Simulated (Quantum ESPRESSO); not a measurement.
# Simulated XPS, UPS and emission spectra of TlBr, part 2 of 17

Aim: the valence spectrum of TlBr from He I to hard X-rays, and which orbitals make each feature.

Quantum ESPRESSO 7.5; DFT, PBE, plane waves, ultrasoft GBRV pseudopotentials, scalar-relativistic (the session's first sound run).

So far. Step 2 (The base run: self-consistent run): At this level the gap is 1.86 eV on the k-mesh of the self-consistent run, which can miss the band edges.

### Step 3. The base run: levels for the DOS

The levels for the density of states are solved on the fixed potential, without another SCF cycle.

nscf.in

```
&control
  calculation = 'nscf'
  prefix = 'pes'
  outdir = './tmp'
  pseudo_dir = './pp'
  verbosity = 'high'
/
&system
  ibrav = 0
  nat = 2
  ntyp = 2
  ecutwfc = 40.0
  ecutrho = 200.0
  occupations = 'smearing'
  nbnd = 18
  smearing = 'fd'
  degauss = 0.00147
/
&electrons
  conv_thr = 1.2e-08
  mixing_beta = 0.5
  electron_maxstep = 120
  diago_full_acc = .true.
/
ATOMIC_SPECIES
Tl 204.3800 tl_pbe_v1.2.uspp.F.UPF
Br 79.9040 br_pbe_v1.4.uspp.F.UPF
CELL_PARAMETERS angstrom
 3.980000000 0.000000000 0.000000000
 0.000000000 3.980000000 0.000000000
 0.000000000 0.000000000 3.980000000
ATOMIC_POSITIONS crystal
Tl 0.000000000 0.000000000 0.000000000
Br 0.500000000 0.500000000 0.500000000
K_POINTS automatic
10 10 10 0 0 0
```

The run is started by

```bash
$ OMP_NUM_THREADS=1 mpirun -n 4 pw.x -nk 4 -in nscf.in > nscf.out
```

What it wrote:

```text
[banner, memory and clock lines left out]
Program PWSCF v.7.5 starts

          URL

     Atomic positions and unit cell read from directory:
     ./tmp/pes.save/

     Message from routine setup:
     using ibrav=0 with symmetry is DISCOURAGED, use correct ibrav instead

     G-vector sticks info

     bravais-lattice index     =            0
     lattice parameter (alat)  =       7.5211  a.u.
     unit-cell volume          =     425.4473 (a.u.)^3
     number of atoms/cell      =            2
     number of atomic types    =            2
     number of electrons       =        20.00
     number of Kohn-Sham states=           18
     kinetic-energy cutoff     =      40.0000  Ry
     charge density cutoff     =     200.0000  Ry
     Exchange-correlation=  SLA  PW   PBX  PBC
                           (   1   4   3   4   0   0   0)

     celldm(1)=   7.521110  celldm(2)=   0.000000  celldm(3)=   0.000000
     celldm(4)=   0.000000  celldm(5)=   0.000000  celldm(6)=   0.000000

     crystal axes: (cart. coord. in units of alat)
               a(1) = (   1.000000   0.000000   0.000000 )
               a(2) = (   0.000000   1.000000   0.000000 )
               a(3) = (   0.000000   0.000000   1.000000 )

     reciprocal axes: (cart. coord. in units 2 pi/alat)
               b(1) = (  1.000000  0.000000  0.000000 )
               b(2) = (  0.000000  1.000000  0.000000 )
               b(3) = (  0.000000  0.000000  1.000000 )

     PseudoPot. # 1 for Tl read from file:
     ./pp/tl_pbe_v1.2.uspp.F.UPF
     Pseudo is Ultrasoft + core correction, Zval = 13.0
     Generated by new atomic code, or converted to UPF format
     Using radial grid of  899 points,  6 beta functions with:
                l(1) =   0
                l(2) =   0
                l(3) =   1
                l(4) =   1
                l(5) =   2
                l(6) =   2
     Q(r) pseudized with  6 coefficients,  rinner =    1.100   1.100   1.100
                                                       1.100   1.100

     PseudoPot. # 2 for Br read from file:
     ./pp/br_pbe_v1.4.uspp.F.UPF
     Pseudo is Ultrasoft + core correction, Zval =  7.0
     Generated by new atomic code, or converted to UPF format
     Using radial grid of  879 points,  6 beta functions with:
                l(1) =   0
                l(2) =   0
                l(3) =   1
                l(4) =   1
                l(5) =   2
                l(6) =   2
     Q(r) pseudized with  8 coefficients,  rinner =    1.100   1.100   1.100
                                                       1.100   1.100

     atomic species   valence    mass     pseudopotential
     Tl               13.00   204.38000     Tl( 1.00)
     Br                7.00    79.90400     Br( 1.00)

     48 Sym. Ops., with inversion, found

                                    s                        frac. trans.

      isym =  1     identity

 cryst.   s( 1) = (     1          0          0      )
                  (     0          1          0      )
                  (     0          0          1      )

 cart.    s( 1) = (  1.0000000  0.0000000  0.0000000 )
                  (  0.0000000  1.0000000  0.0000000 )
                  (  0.0000000  0.0000000  1.0000000 )

      isym =  2     180 deg rotation - cart. axis [0,0,1]

 cryst.   s( 2) = (    -1          0          0      )
                  (     0         -1          0      )
                  (     0          0          1      )

 cart.    s( 2) = ( -1.0000000  0.0000000  0.0000000 )
                  (  0.0000000 -1.0000000  0.0000000 )
                  (  0.0000000  0.0000000  1.0000000 )

      isym =  3     180 deg rotation - cart. axis [0,1,0]

 cryst.   s( 3) = (    -1          0          0      )
                  (     0          1          0      )
                  (     0          0         -1      )

 cart.    s( 3) = ( -1.0000000  0.0000000  0.0000000 )
                  (  0.0000000  1.0000000  0.0000000 )
                  (  0.0000000  0.0000000 -1.0000000 )

      isym =  4     180 deg rotation - cart. axis [1,0,0]

 cryst.   s( 4) = (     1          0          0      )
                  (     0         -1          0      )
                  (     0          0         -1      )

 cart.    s( 4) = (  1.0000000  0.0000000  0.0000000 )
                  (  0.0000000 -1.0000000  0.0000000 )
                  (  0.0000000  0.0000000 -1.0000000 )

      isym =  5     180 deg rotation - cart. axis [1,1,0]

 cryst.   s( 5) = (     0          1          0      )
[...]
cart.    s( 5) = (  0.0000000  1.0000000  0.0000000 )
[...]
isym =  6     180 deg rotation - cart. axis [1,-1,0]

 cryst.   s( 6) = (     0         -1          0      )
[...]
cart.    s( 6) = (  0.0000000 -1.0000000  0.0000000 )
[...]
isym =  7      90 deg rotation - cart. axis [0,0,-1]

 cryst.   s( 7) = (     0         -1          0      )
[...]
cart.    s( 7) = (  0.0000000  1.0000000  0.0000000 )
[...]
isym =  8      90 deg rotation - cart. axis [0,0,1]

 cryst.   s( 8) = (     0          1          0      )
[...]
cart.    s( 8) = (  0.0000000 -1.0000000  0.0000000 )
[...]
isym =  9     180 deg rotation - cart. axis [1,0,1]

 cryst.   s( 9) = (     0          0          1      )
[...]
cart.    s( 9) = (  0.0000000  0.0000000  1.0000000 )
[...]
isym = 10     180 deg rotation - cart. axis [-1,0,1]

 cryst.   s(10) = (     0          0         -1      )
[...]
cart.    s(10) = (  0.0000000  0.0000000 -1.0000000 )
[...]
isym = 11      90 deg rotation - cart. axis [0,1,0]

 cryst.   s(11) = (     0          0         -1      )
[...]
cart.    s(11) = (  0.0000000  0.0000000  1.0000000 )
[...]
isym = 12      90 deg rotation - cart. axis [0,-1,0]

 cryst.   s(12) = (     0          0          1      )
[...]
cart.    s(12) = (  0.0000000  0.0000000 -1.0000000 )
[...]
isym = 13     180 deg rotation - cart. axis [0,1,1]

 cryst.   s(13) = (    -1          0          0      )
[...]
cart.    s(13) = ( -1.0000000  0.0000000  0.0000000 )
[...]
isym = 14     180 deg rotation - cart. axis [0,1,-1]

 cryst.   s(14) = (    -1          0          0      )
[...]
cart.    s(14) = ( -1.0000000  0.0000000  0.0000000 )
[...]
isym = 15      90 deg rotation - cart. axis [-1,0,0]

[...]
Computing kpt #:     3  of    14 on this pool

     Computing kpt #:     4  of    14 on this pool

     Computing kpt #:     5  of    14 on this pool

     Computing kpt #:     6  of    14 on this pool

     Computing kpt #:     7  of    14 on this pool

     Computing kpt #:     8  of    14 on this pool

     Computing kpt #:     9  of    14 on this pool

     Computing kpt #:    10  of    14 on this pool

     Computing kpt #:    11  of    14 on this pool

     Computing kpt #:    12  of    14 on this pool

     Computing kpt #:    13  of    14 on this pool

     Computing kpt #:    14  of    14 on this pool

     ethr =  6.00E-11,  avg # of iterations = 57.1

     End of band structure calculation

          k = 0.0000 0.0000 0.0000 (  1839 PWs)   bands (ev):

    -8.4459  -4.8154  -4.8154  -4.6388  -4.6388  -4.6388   0.6365   3.9872
     3.9872   3.9872  12.3180  12.3180  12.5171  12.5171  12.5171  16.4457
    18.7659  18.7659

     occupation numbers
     1.0000   1.0000   1.0000   1.0000   1.0000   1.0000   1.0000   1.0000
     1.0000   1.0000   0.0000   0.0000   0.0000   0.0000   0.0000   0.0000
     0.0000   0.0000

          k = 0.0000 0.0000 0.1000 (  1819 PWs)   bands (ev):

    -8.4246  -4.8142  -4.8027  -4.6442  -4.6442  -4.6378   0.5487   4.0305
     4.0305   4.0408  11.3749  12.3744  12.3744  12.3801  13.1821  17.0540
    18.5643  18.5643

     occupation numbers
     1.0000   1.0000   1.0000   1.0000   1.0000   1.0000   1.0000   1.0000
     1.0000   1.0000   0.0000   0.0000   0.0000   0.0000   0.0000   0.0000
     0.0000   0.0000

          k = 0.0000 0.0000 0.2000 (  1823 PWs)   bands (ev):

    -8.3676  -4.8116  -4.7702  -4.6594  -4.6594  -4.6365   0.3217   4.1477
     4.1477   4.2214  10.0438  12.0032  12.0032  12.5616  14.2058  17.9884
    18.2032  18.4617

     occupation numbers
     1.0000   1.0000   1.0000   1.0000   1.0000   1.0000   1.0000   1.0000
     1.0000   1.0000   0.0000   0.0000   0.0000   0.0000   0.0000   0.0000
     0.0000   0.0000

          k = 0.0000 0.0000 0.3000 (  1823 PWs)   bands (ev):

    -8.2947  -4.8087  -4.7303  -4.6779  -4.6779  -4.6350   0.0480   4.3016
     4.3016   4.5543   8.7325  11.5518  11.5518  12.8410  15.6219  16.8749
    18.7241  18.7241

     occupation numbers
     1.0000   1.0000   1.0000   1.0000   1.0000   1.0000   1.0000   1.0000
     1.0000   1.0000   0.0000   0.0000   0.0000   0.0000   0.0000   0.0000
     0.0000   0.0000

          k = 0.0000 0.0000 0.4000 (  1819 PWs)   bands (ev):

[...]
18.8582  19.3223

     occupation numbers
[...]
0.0000   0.0000

          k = 0.0000 0.0000-0.5000 (  1840 PWs)   bands (ev):

[...]
18.8689  19.8715

     occupation numbers
[...]
0.0000   0.0000

          k = 0.0000 0.1000 0.1000 (  1829 PWs)   bands (ev):

[...]
18.0255  18.5449

     occupation numbers
[...]
0.0000   0.0000

          k = 0.0000 0.1000 0.2000 (  1826 PWs)   bands (ev):

[...]
occupation numbers
[...]
k = 0.0000 0.1000 0.3000 (  1823 PWs)   bands (ev):

[...]
occupation numbers
[...]
k = 0.0000 0.1000 0.4000 (  1828 PWs)   bands (ev):

[...]
occupation numbers
[...]
k = 0.0000 0.1000-0.5000 (  1824 PWs)   bands (ev):

[...]
occupation numbers
[...]
k = 0.0000 0.2000 0.2000 (  1829 PWs)   bands (ev):

[...]
occupation numbers
[...]
k = 0.0000 0.2000 0.3000 (  1817 PWs)   bands (ev):

[...]
occupation numbers
[...]
k = 0.0000 0.2000 0.4000 (  1825 PWs)   bands (ev):

[...]
occupation numbers
[...]
k = 0.0000 0.2000-0.5000 (  1828 PWs)   bands (ev):

[...]
occupation numbers
[...]
k = 0.0000 0.3000 0.3000 (  1819 PWs)   bands (ev):

[...]
occupation numbers
[...]
k = 0.0000 0.3000 0.4000 (  1817 PWs)   bands (ev):

[...]
k = 0.0000 0.3000-0.5000 (  1820 PWs)   bands (ev):

[...]
k = 0.0000 0.4000 0.4000 (  1800 PWs)   bands (ev):

[...]
k = 0.0000 0.4000-0.5000 (  1808 PWs)   bands (ev):

[...]
k = 0.0000-0.5000-0.5000 (  1772 PWs)   bands (ev):

[...]
k = 0.1000 0.1000 0.1000 (  1830 PWs)   bands (ev):

[...]
k = 0.1000 0.1000-0.5000 (  1810 PWs)   bands (ev):

[...]
k = 0.1000 0.2000-0.5000 (  1816 PWs)   bands (ev):

[...]
k = 0.1000 0.3000-0.5000 (  1824 PWs)   bands (ev):

[...]
k = 0.1000 0.4000-0.5000 (  1804 PWs)   bands (ev):

[...]
k = 0.1000-0.5000-0.5000 (  1812 PWs)   bands (ev):

[...]
k = 0.2000 0.2000 0.4000 (  1821 PWs)   bands (ev):

[...]
k = 0.2000 0.2000-0.5000 (  1802 PWs)   bands (ev):

[...]
k = 0.2000 0.3000 0.3000 (  1819 PWs)   bands (ev):

[...]
k = 0.2000 0.3000 0.4000 (  1816 PWs)   bands (ev):

[...]
k = 0.2000 0.3000-0.5000 (  1804 PWs)   bands (ev):

[...]
k = 0.2000 0.4000 0.4000 (  1802 PWs)   bands (ev):

[...]
k = 0.2000 0.4000-0.5000 (  1806 PWs)   bands (ev):

[...]
k = 0.2000-0.5000-0.5000 (  1808 PWs)   bands (ev):

[...]
k = 0.3000 0.3000 0.3000 (  1803 PWs)   bands (ev):

[...]
k = 0.3000 0.3000 0.4000 (  1811 PWs)   bands (ev):

[...]
k = 0.3000 0.3000-0.5000 (  1818 PWs)   bands (ev):

[...]
occupation numbers
[...]
k = 0.3000 0.4000 0.4000 (  1808 PWs)   bands (ev):

[...]
occupation numbers
[...]
k = 0.3000 0.4000-0.5000 (  1810 PWs)   bands (ev):

[...]
occupation numbers
[...]
k = 0.3000-0.5000-0.5000 (  1800 PWs)   bands (ev):

[...]
occupation numbers
[...]
k = 0.4000 0.4000 0.4000 (  1820 PWs)   bands (ev):

[...]
21.3737  21.8664

     occupation numbers
[...]
0.0000   0.0000

          k = 0.4000 0.4000-0.5000 (  1820 PWs)   bands (ev):

[...]
21.7661  21.9489

     occupation numbers
[...]
0.0000   0.0000

          k = 0.4000-0.5000-0.5000 (  1828 PWs)   bands (ev):

    -7.9277  -4.7647  -4.7647  -4.7599  -4.5990  -4.5839   2.3941   3.2445
     3.2445   3.4680   7.6814   7.6814   7.7993  17.2574  17.9287  17.9287
    21.7787  22.0664

     occupation numbers
     1.0000   1.0000   1.0000   1.0000   1.0000   1.0000   1.0000   1.0000
     1.0000   1.0000   0.0000   0.0000   0.0000   0.0000   0.0000   0.0000
     0.0000   0.0000

          k =-0.5000-0.5000-0.5000 (  1856 PWs)   bands (ev):

    -7.9087  -4.7739  -4.7739  -4.7739  -4.5840  -4.5840   2.5296   3.3729
     3.3729   3.3729   7.4341   7.4341   7.4341  18.1188  18.1188  18.1188
    21.5670  22.1348

     occupation numbers
     1.0000   1.0000   1.0000   1.0000   1.0000   1.0000   1.0000   1.0000
     1.0000   1.0000   0.0000   0.0000   0.0000   0.0000   0.0000   0.0000
     0.0000   0.0000

     the Fermi energy is     5.8763 ev
     (compare with:     5.8760 eV, computed in scf)

     XML data file, pseudopotentials, collected wavefunctions

                                        0.00s GPU  (     836 calls)
```

The job ended after 7.9 s (4 MPI ranks of Arm Neoverse V1, shared host; 31 s of CPU time).

[end of part 2 of 17]

[Logs are printed without paths, hosts, clocks, repeated set-up lines and the standing remarks that a program may print on its own settings, such as how far it seeks lower states.]

[Hosts, paths, dates, database ids (printed as entryN), source tags and the programs' standing remarks are cut or masked in the printed files.]

[Maps of the electrostatic potential energy from the unnamed code leave out the sawtooth potential of an applied field or a dipole correction, so their vacuum need not be flat; work functions include it.]

[Peak lists hold at most the 14 tallest peaks of each spectrum; further lines can be left out.]
